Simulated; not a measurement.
# Angle-resolved view of monolayer T-GeI2, strain +2 %, part 2 of 2

How far below the vacuum do the levels of monolayer T-GeI2, strain +2 % lie, and where along the normal do they sit? Spin–orbit coupling is left out of the bands unless a step names it.

DFT, PBEsol, plane-wave PAW, scalar-relativistic; PAW set soft_1.

So far, gap on the k-mesh (eV): step 2 (relaxation) 2.02.

## (3) Layer-resolved bands, DOS and potential (continued)

A(k,E), middle over k along the path and E. Zero: valence-band maximum.

Ten even steps from '_' (0.00 eV⁻¹) to '@' (1.23 eV⁻¹), each cell a mean:
```
--==****==..________________________..::----======----====--
@@##==::--****==::..____________::++**######******##%%##%%@@
__..--==++++++######++------++%%##++----::::::::::::....____
____________..::==##%%@@@@@@%%++==--::....__________________
____________________..::::::::..____________________________
____________________________________________________________
____________________________________________________________
____________________________________________________________
______......::::::::..______..::::..________________________
........____________..::--::..____..::::..________..::......
______________......::--==--....______..::::::::::..________
::::....__......::::--==--======--::................::::::::
__________........--::______::::::--::....__________________
______....____::==..__________..::....--======++==--..______
........::====--__________________::..__________..::--::....
**++++==--::________________________..::..__________..--++**
________________________________________..::::::::::::....__
____________________________________________________________
____________________________________________________________
____________________________________________________________
____________________________________________________________
________________..--============::..________________________
```
Columns: k along the path (Å⁻¹) from 0 to 2.35; rows upwards: E (eV) from -6.67 to 4.27.

Peaks of A(k,E) at the labelled points: for each region the eleven nearest the zero at most, each over 6 % of that point's highest, and the highest may be left out; weight and spread sum the levels within three half widths or 0.3 eV, so near peaks share levels. Peaks of the spectral function, the first 40 of 59 rows:

| point | weight on | E (eV) | A (1/eV) | weight near the peak | rms spread of levels (eV) |
| --- | --- | --- | --- | --- | --- |
| K | total | -3.51 | 6.666 | 2 | 0 |
| K | total | -3.21 | 3.838 | 3 | 0.143 |
| K | total | -1.47 | 6.382 | 2 | 0 |
| K | total | -0.27 | 3.212 | 1 | 0 |
| K | total | 3.67 | 6.483 | 2 | 0 |
| K | total | 4.15 | 3.426 | 1 | 0 |
| K | top | -3.51 | 1.662 | 0.492 | 0 |
| K | top | -3.21 | 1.159 | 0.806 | 0.148 |
| K | top | -1.47 | 2.11 | 0.662 | 0 |
| K | top | -0.27 | 1.158 | 0.362 | 0 |
| K | top | 3.67 | 1.287 | 0.395 | 0 |
| K | top | 4.15 | 0.791 | 0.234 | 0 |
| K | middle | -3.51 | 1.591 | 0.495 | 0 |
| K | middle | -1.47 | 0.655 | 0.204 | 0 |
| K | middle | -0.27 | 0.472 | 0.147 | 0 |
| K | middle | 3.67 | 2.625 | 0.821 | 0 |
| K | middle | 4.15 | 0.56 | 0.142 | 0 |
| Γ | total | -6.61 | 3.191 | 1 | 0 |
| Γ | total | -1.61 | 3.652 | 1 | 0 |
| Γ | total | -1.15 | 7.456 | 4 | 0.126 |
| Γ | total | -0.91 | 7.553 | 4 | 0.126 |
| Γ | total | -0.57 | 3.905 | 1 | 0 |
| Γ | total | 2.03 | 3.318 | 1 | 0 |
| Γ | total | 2.71 | 6.422 | 2 | 0 |
| Γ | top | -6.61 | 0.554 | 0.173 | 0 |
| Γ | top | -1.61 | 1.082 | 0.296 | 0 |
| Γ | top | -1.15 | 2.231 | 1.278 | 0.126 |
| Γ | top | -0.91 | 2.527 | 1.278 | 0.126 |
| Γ | top | -0.57 | 0.913 | 0.212 | 0 |
| Γ | top | 2.03 | 0.586 | 0.177 | 0 |
| Γ | top | 2.71 | 0.957 | 0.296 | 0 |
| Γ | middle | -6.61 | 1.414 | 0.444 | 0 |
| Γ | middle | -1.61 | 0.406 | 0.107 | 0 |
| Γ | middle | -1.17 | 1.058 | 0.441 | 0.117 |
| Γ | middle | -0.91 | 0.637 | 0.441 | 0.117 |
| Γ | middle | -0.57 | 0.802 | 0.23 | 0 |
| Γ | middle | 2.03 | 0.628 | 0.178 | 0 |
| Γ | middle | 2.71 | 2.951 | 0.928 | 0 |
| M | total | -4.03 | 3.224 | 1 | 0 |
| M | total | -2.49 | 5.102 | 2 | 0.051 |

The DOS has structure finer than the step of the table below, so its rows give means over 2 eV, whole bins alone (the curve runs from -26.0 to 7.00 eV). Peaks (eV: height): total -24.1: 43.9, -11.8: 7.82, -1.5: 6.96, 3.6: 7.53; I 5p -3.1: 3.16, -2.5: 4.05, -1.5: 6.69, -0.3: 2.36; I 5s -11.8: 7.37; Ge 4s -7.5: 2.84, -7.1: 1.39, -6.7: 0.879, -0.3: 0.549; Ge 4p -3.1: 1.38, -2.5: 1.30, 2.9: 2.55, 3.6: 4.57.

The DOS by E, zero at the valence-band maximum; means over each step; values in states/eV/cell:

| E (eV) | total | I 5p | I 5s | Ge 4s | Ge 4p | Ge 3d |
| --- | --- | --- | --- | --- | --- | --- |
| -24 | 5.00 | 0.00159 | 5.2e-4 | 0 | 6.3e-5 | 5.00 |
| -22 | 0 | 0 | 0 | 0 | 0 | 0 |
| -20 | 0 | 0 | 0 | 0 | 0 | 0 |
| -18 | 0 | 0 | 0 | 0 | 0 | 0 |
| -16 | 0 | 0 | 0 | 0 | 0 | 0 |
| -14 | 0.00245 | 4.2e-5 | 0.00196 | 4.4e-4 | 0 | 0 |
| -12 | 2.00 | 0.0135 | 1.78 | 0.0719 | 0.130 | 5.4e-4 |
| -10 | 0 | 0 | 0 | 0 | 0 | 0 |
| -8 | 0.753 | 0.152 | 0.0461 | 0.552 | 1.5e-4 | 0 |
| -6 | 0.247 | 0.0513 | 0.0398 | 0.156 | 8.3e-6 | 0 |
| -4 | 1.16 | 0.763 | 0.0189 | 0.00270 | 0.369 | 1.3e-4 |
| -2 | 3.55 | 3.02 | 0.0252 | 0.0244 | 0.462 | 0.00119 |
| 0 | 1.28 | 1.07 | 0.00144 | 0.184 | 0.0119 | 2.8e-4 |
| 2 | 0.631 | 0.132 | 0.0274 | 5.9e-4 | 0.440 | 0 |
| 4 | 2.41 | 0.724 | 0.0513 | 9.1e-4 | 1.41 | 0 |
| 6 | 2.36 | 0.0162 | 8.6e-4 | 6.8e-4 | 0.0223 | 0 |

Sums over each group's atoms; a table of it gives point samples, which can step over narrow peaks. DOS of the group against E, zero at the valence-band maximum; values in states/eV:

| E (eV) | layer 1: I 5p | layer 3: I 5p | layer 2: Ge 4s | layer 2: Ge 4p | layer 1: I 5s | layer 3: I 5s | layer 2: Ge 3d |
| --- | --- | --- | --- | --- | --- | --- | --- |
| -24 | 0.00281 | 0.00281 | 5.0e-6 | 2.2e-4 | 9.1e-4 | 9.1e-4 | 17.9 |
| -22 | 0 | 0 | 0 | 0 | 0 | 0 | 0 |
| -20 | 0 | 0 | 0 | 0 | 0 | 0 | 0 |
| -18 | 0 | 0 | 0 | 0 | 0 | 0 | 0 |
| -16 | 0 | 0 | 0 | 0 | 0 | 0 | 0 |
| -14 | 0 | 0 | 0 | 0 | 0 | 0 | 0 |
| -12 | 0.0104 | 0.0104 | 0.0753 | 0.447 | 2.45 | 2.45 | 0.00131 |
| -10 | 0 | 0 | 0 | 0 | 0 | 0 | 0 |
| -8 | 2.9e-4 | 2.9e-4 | 0.00225 | 0 | 0 | 0 | 0 |
| -6 | 0 | 0 | 0 | 0 | 0 | 0 | 0 |
| -4 | 0.315 | 0.315 | 4.5e-5 | 0.348 | 0.00802 | 0.00802 | 4.3e-5 |
| -2 | 0.544 | 0.544 | 0.00204 | 0.331 | 0.00969 | 0.00969 | 1.2e-4 |
| 0 | 0.772 | 0.772 | 0.366 | 0.00781 | 7.4e-4 | 7.4e-4 | 1.2e-4 |
| 2 | 0.00611 | 0.00611 | 0 | 0.126 | 0.00939 | 0.00939 | 0 |
| 4 | 0.483 | 0.483 | 5.8e-4 | 1.50 | 0.0305 | 0.0305 | 0 |
| 6 | 0.00216 | 0.00216 | 2.4e-5 | 0.00600 | 1.2e-4 | 1.2e-4 | 0 |

Simulated valence spectra by photon energy, shown to 13 eV, since a deeper line would dwarf them at some energies; the 100 % can be that line's tail at the edge; this run's widths, added to any smearing of the DOS itself: Gaussian 0.45 eV, Lorentzian 0.1 eV. The intensity by binding energy, zero at the valence-band maximum; values in % of the maximum within 13 eV:

| binding energy (eV) | 21.2 eV | 60 eV | 250 eV | 1486.7 eV | 5950 eV |
| --- | --- | --- | --- | --- | --- |
| -1 | 0.757 | 0.878 | 0.841 | 0.825 | 0.590 |
| 0 | 26.2 | 31.1 | 26.7 | 29.8 | 22.0 |
| 1 | 67.9 | 69.1 | 57.0 | 65.7 | 47.3 |
| 2 | 39.6 | 39.7 | 34.7 | 38.7 | 26.7 |
| 3 | 44.3 | 44.6 | 41.1 | 44.4 | 29.8 |
| 4 | 18.8 | 18.9 | 17.9 | 19.0 | 12.5 |
| 5 | 0.619 | 0.806 | 0.911 | 0.773 | 0.538 |
| 6 | 0.406 | 1.01 | 1.20 | 1.00 | 0.781 |
| 7 | 5.69 | 24.7 | 26.6 | 25.7 | 21.2 |
| 8 | 1.16 | 4.78 | 5.23 | 4.81 | 3.85 |
| 9 | 0.120 | 0.502 | 0.780 | 0.487 | 0.389 |
| 10 | 0.0717 | 0.522 | 0.888 | 0.556 | 0.484 |
| 11 | - | 1.76 | 2.67 | 2.30 | 2.23 |
| 12 | - | 66.1 | 92.4 | 92.4 | 92.1 |

Maxima picked by a test of local sharpness, so broad peaks and shoulders can be missing; peaks within 0.45 eV of a curve's cut are left out. Valence peaks, by row:

| photon energy (eV) | binding energy (eV) | height (% of the maximum within 13 eV) | main shell | its share (%) |
| --- | --- | --- | --- | --- |
| 21.2 | 7.421 | 7.994 | I 5p | 99.3 |
| 21.2 | 3.671 | 31.56 | I 5p | 84.16 |
| 21.2 | 2.571 | 54.07 | I 5p | 88.51 |
| 21.2 | 1.421 | 100 | I 5p | 98.41 |
| 60 | 24.12 | 2334 | Ge 3d | 99.99 |
| 60 | 11.87 | 71.37 | I 5s | 94.49 |
| 60 | 7.421 | 34.22 | Ge 4s | 71.65 |
| 60 | 3.671 | 31.71 | I 5p | 82.65 |
| 60 | 2.571 | 54.34 | I 5p | 86.91 |
| 60 | 1.421 | 100 | I 5p | 97.12 |
| 60 | 0.3712 | 42.31 | I 5p | 83.51 |
| 250 | 24.12 | 7521 | Ge 3d | 100 |
| 250 | 11.87 | 100 | I 5s | 93.77 |
| 250 | 7.421 | 36.33 | Ge 4s | 75.12 |
| 250 | 3.671 | 29.91 | I 5p | 70.1 |
| 250 | 2.571 | 49.19 | I 5p | 76.8 |
| 250 | 1.421 | 82.63 | I 5p | 94.02 |
| 250 | 0.3712 | 36.34 | I 5p | 77.79 |
| 1487 | 24.12 | 859.4 | Ge 3d | 99.98 |
| 1487 | 11.87 | 100 | I 5s | 95.71 |
| 1487 | 7.421 | 34.91 | Ge 4s | 71.42 |
| 1487 | 3.671 | 31.85 | I 5p | 78.03 |
| 1487 | 2.571 | 53.76 | I 5p | 83.29 |
| 1487 | 1.421 | 95.2 | I 5p | 96.72 |
| 1487 | 0.3712 | 40.62 | I 5p | 82.47 |
| 5950 | 24.12 | 69.68 | Ge 3d | 99.82 |
| 5950 | 11.87 | 100 | I 5s | 97.9 |
| 5950 | 7.421 | 28.17 | Ge 4s | 71.85 |
| 5950 | 3.671 | 21.1 | I 5p | 85.08 |
| 5950 | 2.571 | 36.5 | I 5p | 88.63 |
| 5950 | 1.421 | 68.14 | I 5p | 97.62 |
| 5950 | 0.3712 | 29.85 | I 5p | 81.06 |

From the valence-band maximum. Planar mean, electrostatic potential against z:

z (Å), planar mean, electrostatic potential (eV) and a bar from the least value:
```
        0       5.79 ##############################
        1       5.79 ##############################
        2       5.79 ##############################
        3       5.79 ##############################
        4       5.79 ##############################
        5       5.76 ##############################
        6       5.16 ############################
        7      -3.01 ###
        8      -4.07 
        9      -2.02 ######
       10      -1.55 ########
       11      -4.04 
       12       3.69 ########################
       13       5.69 ##############################
       14       5.79 ##############################
       15       5.79 ##############################
       16       5.79 ##############################
       17       5.79 ##############################
       18       5.79 ##############################
```

The intensity has structure finer than the step of the table below, so its rows give means over 2 eV, whole bins alone (the curve runs from -26.0 to 1.40 eV). Peaks (eV: height): Ge K-beta valence -12.0: 20.9, -2.9: 100.0; Ge K-beta valence, E along x -12.1: 20.7, -2.9: 101; Ge K-beta valence, E along y -12.1: 20.7, -2.9: 101; Ge K-beta valence, E along z -11.9: 21.4, -2.8: 97.4; Ge L3-N1 -7.3: 100.0, -0.3: 28.3.

Shapes are the site's partial DOS without matrix elements, which overweights lines from ligand s bands. Intensity against emission energy less the core level's binding energy, zero at the valence-band maximum; means over each step; values in % of the unpolarised maximum:

| emission energy less the core level's binding energy (eV) | Ge K-beta valence | Ge K-beta valence, E along x | Ge K-beta valence, E along y | Ge K-beta valence, E along z | Ge L3-N1 |
| --- | --- | --- | --- | --- | --- |
| -24 | 0.464 | 0.468 | 0.468 | 0.455 | 0.134 |
| -22 | 0.592 | 0.596 | 0.596 | 0.583 | 0.175 |
| -20 | 0.805 | 0.812 | 0.812 | 0.791 | 0.241 |
| -18 | 1.20 | 1.22 | 1.22 | 1.17 | 0.361 |
| -16 | 2.19 | 2.24 | 2.24 | 2.08 | 0.646 |
| -14 | 6.64 | 6.99 | 6.99 | 5.96 | 2.83 |
| -12 | 17.9 | 17.8 | 17.8 | 18.0 | 8.26 |
| -10 | 8.01 | 7.77 | 7.77 | 8.49 | 5.37 |
| -8 | 6.87 | 6.81 | 6.81 | 6.99 | 57.2 |
| -6 | 16.9 | 16.7 | 16.7 | 17.4 | 33.6 |
| -4 | 68.8 | 68.8 | 68.8 | 68.9 | 4.27 |
| -2 | 78.0 | 78.2 | 78.2 | 77.6 | 7.95 |
| 0 | 22.5 | 23.0 | 23.0 | 21.5 | 19.7 |

Sums over each group's atoms; left-over states aren't shared out by site. Site centres, by row:

| group | element | shell | occupied states | centre of occupied part (eV) | centre up to the window's top (eV) |
| --- | --- | --- | --- | --- | --- |
| layer 1 | I | 5s | 1.915 | -11.57 | -10.98 |
| layer 1 | I | 5p | 5.069 | -2.014 | -1.199 |
| layer 2 | Ge | 4s | 1.982 | -6.195 | -6.171 |
| layer 2 | Ge | 4p | 1.945 | -4.039 | 0.8614 |
| layer 2 | Ge | 3d | 10 | -24.1 | -24.1 |
| layer 3 | I | 5s | 1.915 | -11.57 | -10.98 |
| layer 3 | I | 5p | 5.069 | -2.014 | -1.199 |

Shapes are the site's partial DOS without matrix elements, which overweights lines from ligand s bands. Emission peaks, by row:

| line | energy (eV) | height (%) |
| --- | --- | --- |
| Ge K-beta valence | -12.02 | 20.85 |
| Ge K-beta valence | -2.871 | 100 |
| Ge K-beta valence, E along x | -12.07 | 20.72 |
| Ge K-beta valence, E along x | -2.871 | 101.3 |
| Ge K-beta valence, E along y | -12.07 | 20.72 |
| Ge K-beta valence, E along y | -2.871 | 101.3 |
| Ge K-beta valence, E along z | -11.87 | 21.36 |
| Ge K-beta valence, E along z | -2.821 | 97.48 |
| Ge L3-N1 | -12.42 | 11.24 |
| Ge L3-N1 | -7.321 | 100 |
| Ge L3-N1 | -0.3212 | 28.37 |

Recipe: projected DOS times atomic cross section and asymmetry factor (unpolarised light, 45° from the beam), occupied states only, Fermi edge at 300 K, a Lorentzian width of 0.1 eV growing by 0 eV per eV of binding energy, and a resolution of 0.45 eV. Each atom is damped by exp[−depth/(λ cos θ)], θ = 0° from the normal, λ from the universal curve. Curves are cut 10 eV under the photon energy, above any shell that the free atom's threshold puts out of reach, or at the lower edge of the window: 10.8 eV at 21.2 eV, 26 eV at 60 eV, 26 eV at 250 eV, 26 eV at 1486.7 eV and 26 eV at 5950 eV. Matrix elements of the solid and inelastic losses aren't modelled, nor non-dipole terms, which matter above 3 keV.

How the area divides among the shells (%):

| shell | 21.2 eV | 60 eV | 250 eV | 1486.7 eV | 5950 eV |
| --- | --- | --- | --- | --- | --- |
| I 5s | 0.0 | 3.5 | 1.7 | 10.2 | 29.4 |
| I 5p | 94.0 | 11.5 | 3.2 | 22.1 | 45.1 |
| Ge 4s | 0.0 | 2.0 | 0.8 | 4.1 | 9.3 |
| Ge 4p | 6.0 | 0.8 | 0.5 | 2.1 | 2.1 |
| Ge 3d | 0.0 | 82.3 | 93.8 | 61.6 | 14.1 |

Cross sections used, in Mb an electron:

| shell | 21.2 eV | 60 eV | 250 eV | 1486.7 eV | 5950 eV |
| --- | --- | --- | --- | --- | --- |
| I 5s | - | 0.063 | 0.016 | 9.6e-4 | 7.1e-5 |
| I 5p | 1.9 | 0.062 | 0.0097 | 7.5e-4 | 3.8e-5 |
| Ge 4s | 0.0022 | 0.075 | 0.014 | 7.4e-4 | 4.3e-5 |
| Ge 4p | 0.73 | 0.023 | 0.0078 | 3.6e-4 | 8.9e-6 |
| Ge 3d | - | 0.46 | 0.29 | 0.0019 | 1.0e-5 |

Regions along c: top from 10.5 to 14.9 Å, middle from 8.6 to 9.8 Å.

States with weight above 0.08 nearest the zero at K of the zone, within the window kept, -7.0 to 4.2 eV (levels that the program groups as degenerate share a row):

| E (eV) | weight, total | weight, top | weight, middle |
| --- | --- | --- | --- |
| -3.51 | 2.00 | 0.49 | 0.49 |
| -3.20 | 1.00 | 0.31 | 0.06 |
| -1.46 | 2.00 | 0.66 | 0.20 |
| -0.26 | 1.00 | 0.36 | 0.15 |
| 3.67 | 2.00 | 0.40 | 0.82 |
| 4.16 | 1.00 | 0.23 | 0.14 |

States with weight above 0.08 nearest the zero at Γ of the zone, within the window kept, -7.0 to 4.2 eV (levels that the program groups as degenerate share a row):

| E (eV) | weight, total | weight, top | weight, middle |
| --- | --- | --- | --- |
| -6.61 | 1.00 | 0.17 | 0.44 |
| -1.61 | 1.00 | 0.30 | 0.11 |
| -1.16 | 2.00 | 0.59 | 0.30 |
| -0.91 | 2.00 | 0.69 | 0.14 |
| -0.57 | 1.00 | 0.21 | 0.23 |
| 2.02 | 1.00 | 0.18 | 0.18 |
| 2.72 | 2.00 | 0.30 | 0.93 |

States with weight above 0.08 nearest the zero at M of the zone, within the window kept, -7.0 to 4.2 eV (levels that the program groups as degenerate share a row):

| E (eV) | weight, total | weight, top | weight, middle |
| --- | --- | --- | --- |
| -4.03 | 1.00 | 0.27 | 0.18 |
| -2.55 | 1.00 | 0.28 | 0.20 |
| -2.45 | 1.00 | 0.25 | 0.22 |
| -1.43 | 1.00 | 0.34 | 0.11 |
| -1.10 | 1.00 | 0.38 | 0.03 |
| -0.98 | 1.00 | 0.28 | 0.20 |
| 2.89 | 1.00 | 0.22 | 0.16 |
| 3.66 | 1.00 | 0.20 | 0.46 |
| 3.90 | 1.00 | 0.24 | 0.30 |

The largest force component on a free atom is 0.045 eV/Å, a little over the usual target of 0.03 eV/Å.

## (4) Results

```json
{"ionisation potential": "5.79 eV", "electron affinity (Kohn–Sham)": "3.81 eV"}
```

**Reading.** The valence top of monolayer T-GeI2, strain +2 % lies 5.79 eV below the vacuum and the lowest empty level 3.81 eV. The gap on the path is indirect, from a point between K and Γ to Γ. At 21.2 eV the valence spectrum has its highest listed peaks within 10.4 eV at 1.4 eV (I 5p), 2.6 eV (I 5p) and 3.7 eV (I 5p). At 1486.7 eV the valence spectrum has its highest listed peaks within 13 eV at 0.4 eV (I 5p), 1.4 eV (I 5p), 2.6 eV (I 5p), 7.4 eV (Ge 4s) and 11.9 eV (I 5s), and the deeper Ge 3d line at 24.1 eV is higher still (without the spin–orbit splitting that a measurement shows). The shell named is the one with most of the intensity, cross sections included, not always the one with most states there. In the main run, from 1486.7 eV towards hard X-rays the I 5s share grows by 19 points, as its cross section falls more slowly with photon energy than those of the shells it gains on. The strain counts from the parent's lattice, not from this functional's own. Where the k-mesh misses a band edge that the path finds, ionisation potential and affinity are moved to the path's edges (step: bands). Semilocal functionals put filled localised shells such as Ge 3d too near the top of the filled states. Spin–orbit coupling is left out, which matters for the heavy atoms here. The affinity uses the Kohn–Sham gap, which is too small, so the true affinity is lower and the true ionisation potential usually higher.

What the underlying runs cost (GeI2, 3 atoms, k-mesh 6×6×1, cutoff 420 eV), all on 4 threads of Intel Xeon Platinum 8375C at 2.90GHz (Ice Lake), shared host:

| run | level | wall time |
| --- | --- | --- |
| relaxation of atoms | PBEsol+D3(BJ) | 2.5 s |
| SCF, states at listed k-points and DOS | PBEsol | 4.4 s |

[Logs are printed without paths, hosts, clocks, repeated set-up lines and the standing remarks that a program may print on its own settings, such as how far it seeks lower states.]

[Hosts, paths, dates, database ids (printed as entryN), source tags and the programs' standing remarks are cut or masked in the printed files.]

[Maps of the electrostatic potential energy from the program leave out the sawtooth potential of an applied field or a dipole correction, so their vacuum need not be flat; work functions include it.]
